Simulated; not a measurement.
# MgS with a S vacancy: spectral function in the small cell's zone

Aim: the bands of MgS with a S vacancy unfolded onto the small cell's zone, to see what the defect does to them.

Calculated with an electronic-structure code; DFT, PBE, plane-wave PAW, default files, scalar-relativistic.

### 1. The host crystal

It takes space group Fm-3m (No. 225, cubic). Conventional cell: a = 5.203 Å, b = 5.203 Å, c = 5.203 Å, α = 90.00°, β = 90.00°, γ = 90.00°. Nearest to S lie 6 Mg at 2.60 Å. Mg has 6 S at 2.60 Å nearest. Farther neighbours and most contacts between anions are not listed.

Structure file:

```cif
data_structure
_symmetry_space_group_name_H-M 'Fm-3m'
_symmetry_Int_Tables_number 225
_cell_length_a 5.2033
_cell_length_b 5.2033
_cell_length_c 5.2033
_cell_angle_alpha 90.000
_cell_angle_beta 90.000
_cell_angle_gamma 90.000
_cell_volume 140.88
loop_
_atom_site_label
_atom_site_type_symbol
_atom_site_symmetry_multiplicity
_atom_site_Wyckoff_symbol
_atom_site_fract_x
_atom_site_fract_y
_atom_site_fract_z
_atom_site_occupancy
S1 S 4 b 0.50000 0.00000 0.00000 1
Mg1 Mg 4 a 0.00000 0.00000 0.00000 1
```

### 2. The host crystal

The perfect host is the reference for the supercell.

Contents of input.yaml:

```yaml
crystal:
  lattice:
    - [0.0, 2.60165, 2.60165]
    - [2.60165, 0.0, 2.60165]
    - [2.60165, 2.60165, 0.0]
  atoms:
    - { symbol: S, position: [0.5, 0.5, 0.5] }
    - { symbol: Mg, position: [0.0, 0.0, 0.0] }
kpoints:
  mp_grid: { grid: [8, 8, 8] }
scf:
  occupations: { method: fermi_dirac, width: 0.02 }
  n_extra_bands: 4
hamiltonian:
  xc: pbe
  pseudopotentials: { kind: paw }
output:
  forces: true
  stress: true
```

The run is started by

```bash
$ dft run input.yaml --threads 4 --pin off --max-ram 10240MiB --backend cpu --events-out ev --progress --plain --runs-dir out
```

Numbers of over 12 decimals in the logs are rounded to 6 here.

The log of the run:

```text
scf.n_extra_bands = 4 over 8 filled bands (N_el = 16.0): the run solves 12 bands
Engine: dft, aarch64-unknown-linux-gnu
Pseudopotentials: kind: paw
Pseudopotential: S, paw, valence charge 6, recommended cutoff 420 eV (normal), S.paw
Pseudopotential: Mg, paw, valence charge 10, recommended cutoff 420 eV (normal), Mg.paw
Functional definition: PBE
  parameter kappa = 0.804
  parameter beta = 0.066725
  exchange = pbe_x(kappa = kappa, mu = beta*pi^2/3)
  correlation = pbe_c(beta = beta)
Crystal: 2 atoms, lattice volume = 35.219 Å³
Basis set: ecut = 420 eV, 701 PW (Γ), exchange–correlation on 50×50×50 points (8 copies of the dense FFT grid, shifted against one another)
Bands: 12, of which v1, the nominal top of the filled ones, is band 8 counted from 1 (7 counted from 0)
Symmetry: 48 space group operations
Space group: Fm-3m (ITA 225), of the structure as read, at distance tolerance 3.3e-5 Å
k-points: 29 of 512
Non-local potential: S, projectors of the file, l = 0: 2, l = 1: 2, l = 2: 2
Non-local potential: Mg, projectors of the file, l = 0: 3, l = 1: 2, l = 2: 1
PAW form: soft (Blöchl's): semilocal exchange-correlation on the pseudo side does not see the compensation charge
PAW one-centre angular grid: S, 110 points (default); XC on 64 Gauss nodes
PAW one-centre angular grid: Mg, 110 points (default); XC on 64 Gauss nodes
Initial density: superposition of atomic densities (neutral atoms: chi_scale 0, normalization atom), corrected by the library's trained network
Initial wavefunctions: pseudopotential atomic-orbital guess
Functional: x = pbe(κ = 0.804, μ = 0.219515), c = pbe(β = 0.066725)
SCF iter   1: F=—  HF=-2828.746889 eV  |F-HF|=—  |Δ(HF+E_count)|=         —  Δρ=4.05e-4  dr2=3.77e-5  ethr=1.77e-3  ⟨swp⟩=7.5  Hψ=2186  notcnv=0
preconditioner: auto → none  [insulator: Δε(μ)=2.782 eV  Ē_g=11.751 eV  σ=0.020 eV  W_gap=1.00  n_scr=8 (ndim 8)  ℏωp=17.7 eV  f_vac=0.000  D(μ)=0.00/eV (n_scr^D=0)  ε∞_Penn≈3.3]
SCF iter   2: F=—  HF=-2828.746808 eV  |F-HF|=—  |Δ(HF+E_count)|=   8.16e-5  Δρ=3.37e-4  dr2=5.45e-5  ethr=2.35e-7  ⟨swp⟩=3.0  Hψ=937  notcnv=0
SCF iter   3: F=—  HF=-2828.746809 eV  |F-HF|=—  |Δ(HF+E_count)|=   1.52e-6  Δρ=1.40e-4  dr2=4.03e-6  ethr=2.35e-7  ⟨swp⟩=2.0  Hψ=454  notcnv=0
SCF iter   4: F=—  HF=-2828.746822 eV  |F-HF|=—  |Δ(HF+E_count)|=   1.26e-5  Δρ=6.67e-5  dr2=1.00e-6  ethr=2.52e-8  ⟨swp⟩=2.4  Hψ=503  notcnv=0
SCF iter   5: F=—  HF=-2828.746825 eV  |F-HF|=—  |Δ(HF+E_count)|=   3.30e-6  Δρ=5.14e-5  dr2=1.29e-6  ethr=6.27e-9  ⟨swp⟩=2.0  Hψ=435  notcnv=0
SCF iter   6: F=—  HF=-2828.746825 eV  |F-HF|=—  |Δ(HF+E_count)|=   1.03e-8  Δρ=2.94e-5  dr2=4.85e-7  ethr=6.27e-9  ⟨swp⟩=1.0  Hψ=352  notcnv=0
SCF iter   7: F=-2828.746825 eV  HF=-2828.746825 eV  |F-HF|=1.35e-8  |Δ(HF+E_count)|=   1.61e-7  Δρ=5.74e-6  dr2=1.86e-8  ethr=6.25e-10  ⟨swp⟩=3.0  Hψ=1217  notcnv=0
SCF 1 converged in 7 iterations: F = -2828.746825 eV  dr2 = 1.86e-8
  greatest PAW one-centre occupation: 1.000 electrons in one spin orbital (limit 2), on the Mg atom at site 1 (counted from 0), in its partial waves of l = 0
SCF converged after 7 iterations
Free energy (F): -2828.746825 eV
Harris-Foulkes:  -2828.746825 eV  (|F-HF|=1.35e-8)
Internal energy: -2828.746825 eV  (E = F + TS)
E sigma→0 (E₀):  -2828.746825 eV
Fermi energy:    7.784389 eV
--- Per-component energies (eV) ---
  E_band       = -331.814395
  E_kinetic    = 185.287908
  E_local      = -1665.926364  (includes V_loc(G=0)·N_el)
  E_nonlocal   = 123.410925
  E_hartree    = 593.043163
  E_xc         = -127.745601
  E_vxc        = -127.037288  (∫ρ·V_xc dr)
  E_paw        = -893.076835  (= ΣΔE_a)
  E_vpaw       = -33.635418  (= ΣTr[D̂ρ^β])
  E_aug_tail   = -0.000002  (compensation charges beyond the density's cutoff)
  E_ewald      = -1043.740020
  E_smearing   = -0.000000  (= −TS)
  E_closure    = -0.000000  (closes the sum)
  Σ components = -2828.746825   (vs F -2828.746825, Δ=0.00e0)
--- Forces (eV/Å), atoms counted from 1 ---
  atom   1  S      0.00000000    -0.00000000    -0.00000000
  atom   2  Mg    -0.00000000    -0.00000000    -0.00000000
  max |Σ_I F_I| component: 3.53e-30 eV/Å
--- Stress (GPa, compression-positive) ---
        1.163322       0.000000       0.000000
        0.000000       1.163322      -0.000000
        0.000000      -0.000000       1.163322
  P = ⅓ Tr σ = 1.1633 GPa (11.633 kbar)
```

Run time: 0.33 s. Hardware: 4 threads of Arm Neoverse V2, shared host; peak memory 0.27 GiB; 0.88 s of CPU time.

In the SCF lines HF is the Harris–Foulkes energy and dr2 the Hartree energy of the density residual, in eV; the loop may stop once dr2 is under the threshold and the program's other checks hold. Hψ counts applications of the Hamiltonian.

Numbers from this step:

- free energy: -2828.7468 eV
- Fermi energy: 7.784 eV
- gap by band count: 2.790 eV
- symmetry operations: 48
- pressure: 1.163 GPa

The run ends at a pressure of 1.16 GPa.

### 3. Relaxation

System of this step: Mg8S7. The cell holds 15 atoms: 7 S and 8 Mg. Cell: a = 7.359 Å, b = 7.359 Å, c = 7.359 Å, α = 60.0°, β = 120.0°, γ = 120.0°. It derives from MgS. How the cell was made: vacancy; removed: S. Nearest the centre at fractional (0.750, 0.250, 0.250): Mg13 at 2.60 Å, Mg14 at 2.60 Å, Mg8 at 2.60 Å, Mg9 at 2.60 Å, Mg10 at 2.60 Å, Mg15 at 2.60 Å, S1 at 3.68 Å, S3 at 3.68 Å.

Atoms near a foreign or missing neighbour move off the ideal sites, so they are relaxed first.

Contents of input.yaml:

```yaml
crystal:
  lattice:
    - [0.0, -5.2033, -5.2033]
    - [5.2033, 5.2033, 0.0]
    - [5.2033, 0.0, 5.2033]
  atoms:
    - { symbol: S, position: [0.25, 0.25, 0.25] }
    - { symbol: S, position: [0.25, 0.75, 0.25] }
    - { symbol: S, position: [0.25, 0.25, 0.75] }
    - { symbol: S, position: [0.25, 0.75, 0.75] }
    - { symbol: S, position: [0.75, 0.75, 0.25] }
    - { symbol: S, position: [0.75, 0.25, 0.75] }
    - { symbol: S, position: [0.75, 0.75, 0.75] }
    - { symbol: Mg, position: [0.5, 0.0, 0.0], spin: 0.3 }
    - { symbol: Mg, position: [0.5, 0.5, 0.0], spin: 0.3 }
    - { symbol: Mg, position: [0.5, 0.0, 0.5], spin: 0.3 }
    - { symbol: Mg, position: [0.5, 0.5, 0.5] }
    - { symbol: Mg, position: [0.0, 0.0, 0.0] }
    - { symbol: Mg, position: [0.0, 0.5, 0.0], spin: 0.3 }
    - { symbol: Mg, position: [0.0, 0.0, 0.5], spin: 0.3 }
    - { symbol: Mg, position: [0.0, 0.5, 0.5], spin: 0.3 }
magnetization:
  spin_polarized: true
kpoints:
  mp_grid: { grid: [4, 4, 4] }
scf:
  occupations: { method: fermi_dirac, width: 0.02 }
  n_extra_bands: 13
hamiltonian:
  xc: pbe
  pseudopotentials: { kind: paw }
output:
  forces: true
relax:
  f_tol: 0.04
  max_steps: 40
```

The log of the run:

```text
Warning: the band count 74 (scf.n_extra_bands) hosts the net moment |M| = 1.8000 μB (N_el = 122) but caps the reachable moment at 2·n_bands − N_el = 26.0000 μB, below the 77 bands that the automatic rule leaves for it — a moment growing past the seed, or the majority channel's smearing tail, pins there with fewer empty majority states than that count leaves; raise or omit scf.n_extra_bands unless the cap is intended
[...]
Crystal: 15 atoms, lattice volume = 281.752 Å³
Basis set: ecut = 420 eV, 5577 PW (Γ), exchange–correlation on 100×100×100 points (8 copies of the dense FFT grid, shifted against one another)
Bands: 74, of which v1, the nominal top of the filled ones, is band 61 counted from 1 (60 counted from 0)
Symmetry: 48 space group operations
[...]
k-points: 8 of 64
[...]
Starting moments: Σ|m| = 1.8 μB on 6 of 15 sites
[...]
iter 1 solved again at ethr=1.59e-3 eV; its pass at ethr=3.10e-3 eV (dr2=1.94e0 eV) is discarded
SCF iter   1: F=—  HF=-21723.542140 eV  |F-HF|=—  |Δ(HF+E_count)|=         —  Δρ=3.39e-2 (↑1.64e-2 ↓3.39e-2)  dr2=1.94e0  dr2_m=1.13e0  M=0.000 μB ∫|m|=0.097 μB  β_m=0.30  ethr=1.59e-3  ⟨swp⟩=1.5  Hψ=6603  notcnv=0
[...]
spin=Collinear: Resta preconditioning applied to the charge; magnetization (m = ρ↑ − ρ↓) channel mixes plain (no charge-response kernel on spin).
SCF iter   2: F=—  HF=-21723.540794 eV  |F-HF|=—  |Δ(HF+E_count)|=   1.35e-3  Δρ=2.36e-2 (↑1.21e-2 ↓2.36e-2)  dr2=1.01e0  dr2_m=5.63e-1  M=0.000 μB ∫|m|=0.074 μB  β_m=0.30  ethr=1.59e-3  ⟨swp⟩=2.0  Hψ=1383  notcnv=0
[...]
SCF iter   6: F=—  HF=-21723.767488 eV  |F-HF|=—  |Δ(HF+E_count)|=   6.03e-3  Δρ=3.69e-3 (↑3.69e-3 ↓3.68e-3)  dr2=2.81e-5  dr2_m=3.50e-2  M=0.000 μB ∫|m|=0.026 μB  β_m=0.30  ethr=1.06e-6  ⟨swp⟩=2.0  Hψ=2437  notcnv=0  defer=44
[...]
spin-set hold released at iteration 6 (site moments contracting): the magnetisation degrees of freedom join the quasi-Newton model from the next iteration; the mixer history was flushed
SCF iter   7: F=—  HF=-21723.770638 eV  |F-HF|=—  |Δ(HF+E_count)|=   3.15e-3  Δρ=2.62e-3 (↑2.59e-3 ↓2.62e-3)  dr2=1.35e-5  dr2_m=1.75e-2  M=0.000 μB ∫|m|=0.019 μB  β_m=0.65  ethr=2.30e-8  ⟨swp⟩=2.0  Hψ=2067  notcnv=0  defer=44
[...]
SCF iter  10: F=-21723.773897 eV  HF=-21723.773897 eV  |F-HF|=8.79e-9  |Δ(HF+E_count)|=   7.61e-7  Δρ=1.54e-6 (↑1.49e-6 ↓1.54e-6)  dr2=7.16e-9  dr2_m=5.19e-9  M=-0.000 μB ∫|m|=0.000 μB  ethr=1.02e-10  ⟨swp⟩=3.0  Hψ=2526  notcnv=0
WARN: the starting moments were not kept: the SCF closed with an absolute magnetisation of 2.3e-4 μB, where they sum to 1.8 μB in size (6 sites). That is at most 0.1 of that sum. Measured as dr2_m measures the in/out step, that magnetisation stands 1.0e-9 eV from none, at or under the dr2_threshold of 4.0e-5 eV: it is no larger than a step whose dr2_m would equal this threshold. The system may hold no moment; this SC [...]
SCF 1 converged in 10 iterations: F = -21723.773897 eV  dr2 = 7.16e-9
[...]
relax step   1: F+E_penalty+E_count = -21723.77389697 eV  Δ(F+E_penalty+E_count) = +0.000e0 eV  max|allowed force component| = 3.118e-1 eV/Å  Δτ_max = 0.0000 Å  (10 SCF iters, dr2 threshold 4.00e-5 eV, accepted)
[...]
Starting moments: Σ|m| = 1.8 μB on 6 of 15 sites; this step starts from the density that it was given
[...]
SCF iter   6: F=-21723.794143 eV  HF=-21723.794143 eV  |F-HF|=1.20e-8  |Δ(HF+E_count)|=   1.80e-7  Δρ=1.30e-6 (↑1.27e-6 ↓1.30e-6)  dr2=2.56e-8  dr2_m=2.30e-10  M=0.000 μB ∫|m|=0.000 μB  ethr=4.93e-10  ⟨swp⟩=1.1  Hψ=2986  notcnv=0
the starting moments were not kept: the SCF closed with an absolute magnetisation of 1.0e-5 μB, where they sum to 1.8 μB in size (6 sites). That is at most 0.1 of that sum. Measured as dr2_m measures the in/out step, that magnetisation stands 3.9e-12 eV from none, at or under the dr2_threshold of 6.1e-6 eV: it is no larger than a step whose dr2_m would equal this threshold.
SCF 2 converged in 6 iterations: F = -21723.794143 eV  dr2 = 2.56e-8
relax step   2: F+E_penalty+E_count = -21723.79414282 eV  Δ(F+E_penalty+E_count) = -2.025e-2 eV  max|allowed force component| = 1.956e-1 eV/Å  Δτ_max = 0.0606 Å  (6 SCF iters, dr2 threshold 6.07e-6 eV, accepted)
SCF iter   1: F=—  HF=-21723.800937 eV  |F-HF|=—  |Δ(HF+E_count)|=         —  Δρ=2.26e-3 (↑1.06e-3 ↓2.26e-3)  dr2=5.21e-3  dr2_m=6.19e-3  M=-0.000 μB ∫|m|=0.008 μB  β_m=0.30  ethr=4.20e-5  ⟨swp⟩=5.4  Hψ=2723  notcnv=0  defer=102
[...]
SCF iter   6: F=-21723.807985 eV  HF=-21723.807985 eV  |F-HF|=1.69e-9  |Δ(HF+E_count)|=   7.36e-8  Δρ=7.12e-7 (↑6.61e-7 ↓7.12e-7)  dr2=6.07e-9  dr2_m=8.33e-11  M=0.000 μB ∫|m|=0.000 μB  ethr=9.93e-11  ⟨swp⟩=1.2  Hψ=2972  notcnv=0
[...]
SCF 3 converged in 6 iterations: F = -21723.807985 eV  dr2 = 6.07e-9
relax step   3: F+E_penalty+E_count = -21723.80798456 eV  Δ(F+E_penalty+E_count) = -1.384e-2 eV  max|allowed force component| = 2.042e-2 eV/Å  Δτ_max = 0.0262 Å  (6 SCF iters, dr2 threshold 2.39e-6 eV, accepted)
[...]
SCF iter   2: F=-21723.807985 eV  HF=-21723.807985 eV  |F-HF|=2.62e-10  |Δ(HF+E_count)|=  3.78e-10  Δρ=4.87e-7 (↑4.54e-7 ↓4.87e-7)  dr2=2.95e-9  dr2_m=3.71e-11  M=0.000 μB ∫|m|=0.000 μB  ethr=5.06e-12  ⟨swp⟩=3.0  Hψ=2312  notcnv=0
[...]
SCF 4 converged in 2 iterations: F = -21723.807985 eV  dr2 = 2.95e-9
relax step   4: F+E_penalty+E_count = -21723.80798456 eV  Δ(F+E_penalty+E_count) = -1.084e-9 eV  max|allowed force component| = 2.044e-2 eV/Å  Δτ_max = 0.0000 Å  (2 SCF iters, accepted)
SCF converged after 2 iterations
Magnetization: 0.0000 μB (61.0000 up, 61.0000 down)
Absolute magnetization: 0.0000 μB (∫|ρ↑−ρ↓|, with the PAW one-centre terms)
[...]
Per-site moments (μB) at R_I (Å): [(3.088147739281209e-8, 1.073180625), (3.0881477398237576e-8, 1.073181), (3.0881477402270684e-8, 1.073181), (9.869307715420474e-8, 1.087362), (3.088147741420705e-8, 1.073181), (3.0881477438951644e-8, 1.073181), (3.088147739420051e-8, 1.073181), (-1.4199810676670865e-8, 1.073274), (-1.4199810547726811e-8, 1.073274), (-1.4199810719484075e-8, 1.073274), (-6.725695236480197e-9, 1.073180625), (-6.7256954563485374e-9, 1.073181), (-1.4199810521052239e-8, 1.073274), (-1.4199810633678773e-8, 1.073274), (-1.4199810536298803e-8, 1.073274)]
Free energy (F): -21723.807985 eV
[...]
Internal energy: -21723.807984 eV  (E = F + TS)
E sigma→0 (E₀):  -21723.807984 eV
Entropy (-TS):   -0.000000 eV (-0.000 meV/atom)
Fermi energy:    8.088496 eV
[...]
--- Forces (eV/Å), atoms counted from 1 ---
  atom   1  S      0.00000000    -0.00000000    -0.00000000
  atom   2  S     -0.00000000    -0.00000000    -0.00000000
  atom   3  S     -0.00000000    -0.00000000    -0.00000000
  atom   4  S     -0.00000000     0.00000000    -0.00000000
  atom   5  S     -0.00000000    -0.00000000    -0.00000000
  atom   6  S     -0.00000000    -0.00000000    -0.00000000
  atom   7  S      0.00000000    -0.00000000     0.00000000
  atom   8  Mg     0.02043743    -0.00000000     0.00000000
  atom   9  Mg    -0.00000000    -0.02043743     0.00000000
  atom  10  Mg     0.00000000     0.00000000    -0.02043743
  atom  11  Mg     0.00000000    -0.00000000     0.00000000
  atom  12  Mg     0.00000000    -0.00000000    -0.00000000
  atom  13  Mg     0.00000000     0.00000000     0.02043743
  atom  14  Mg     0.00000000     0.02043743    -0.00000000
  atom  15  Mg    -0.02043743     0.00000000     0.00000000
  max |Σ_I F_I| component: 2.20e-17 eV/Å
--- Relaxed structure (4 steps of the walk, 4 accepted, 0 SCFs on fresh bases) ---
  F+E_penalty+E_count = -21723.80798456 eV   max|allowed force component| = 2.044e-2 eV/Å
  atoms:
    - { symbol: S, position: [0.25, 0.25, 0.25] }
    - { symbol: S, position: [0.250000, 0.75, 0.250000] }
    - { symbol: S, position: [0.250000, 0.250000, 0.75] }
    - { symbol: S, position: [0.250000, 0.750000, 0.75] }
    - { symbol: S, position: [0.75, 0.75, 0.250000] }
    - { symbol: S, position: [0.75, 0.250000, 0.75] }
    - { symbol: S, position: [0.750000, 0.750000, 0.750000] }
    - { symbol: Mg, position: [0.503304, 0.00330363, 0.00330363] }
    - { symbol: Mg, position: [0.503304, 0.496696, 0.00330363] }
    - { symbol: Mg, position: [0.503304, 0.00330363, 0.496696] }
    - { symbol: Mg, position: [0.5, 0.5, 0.5] }
    - { symbol: Mg, position: [2.222593964057184e-19, 0, 0] }
    - { symbol: Mg, position: [-0.00330363, 0.496696, 0.00330363] }
    - { symbol: Mg, position: [-0.00330363, 0.00330363, 0.496696] }
    - { symbol: Mg, position: [-0.00330363, 0.496696, 0.496696] }
```

The job ended after 15 s (4 threads; peak memory 0.91 GiB).

Relaxation path:

```
step  energy less that of the first step (eV)  largest force component (eV/Å)
   1                                   0.0000                          0.3118
   2                                  -0.0202                          0.1956
   3                                  -0.0341                          0.0204
   4                                  -0.0341                          0.0204
```

Forces are held to the 48 operations that the run works with; a distortion that breaks them can't arise in this run.

The atoms that moved most (Å):

| atom | dx | dy | dz | length |
| --- | --- | --- | --- | --- |
| Mg8 | 0.034 | 0.000 | 0.000 | 0.034 |
| Mg9 | 0.000 | -0.034 | 0.000 | 0.034 |
| Mg10 | 0.000 | 0.000 | -0.034 | 0.034 |
| Mg14 | 0.000 | 0.034 | 0.000 | 0.034 |
| Mg13 | 0.000 | 0.000 | 0.034 | 0.034 |
| Mg15 | -0.034 | 0.000 | 0.000 | 0.034 |

This step gave:

```yaml
free_energy: -21723.8080 eV
fermi_energy: 8.088 eV
gap_by_band_count: 0.5170 eV
```

The relaxation ends 2.3 meV an atom lower, with a largest force component of 0.020 eV/Å. No moment survives the cycle: this start ends non-magnetic.

[end of part 1 of 3]

[Logs are printed without paths, hosts, clocks, repeated set-up lines and the standing remarks that a program may print on its own settings, such as how far it seeks lower states.]

[Hosts, paths, dates, database ids (printed as entryN), source tags and the programs' standing remarks are cut or masked in the printed files.]

[Maps of the electrostatic potential energy from the program leave out the sawtooth potential of an applied field or a dipole correction, so their vacuum need not be flat; work functions include it.]
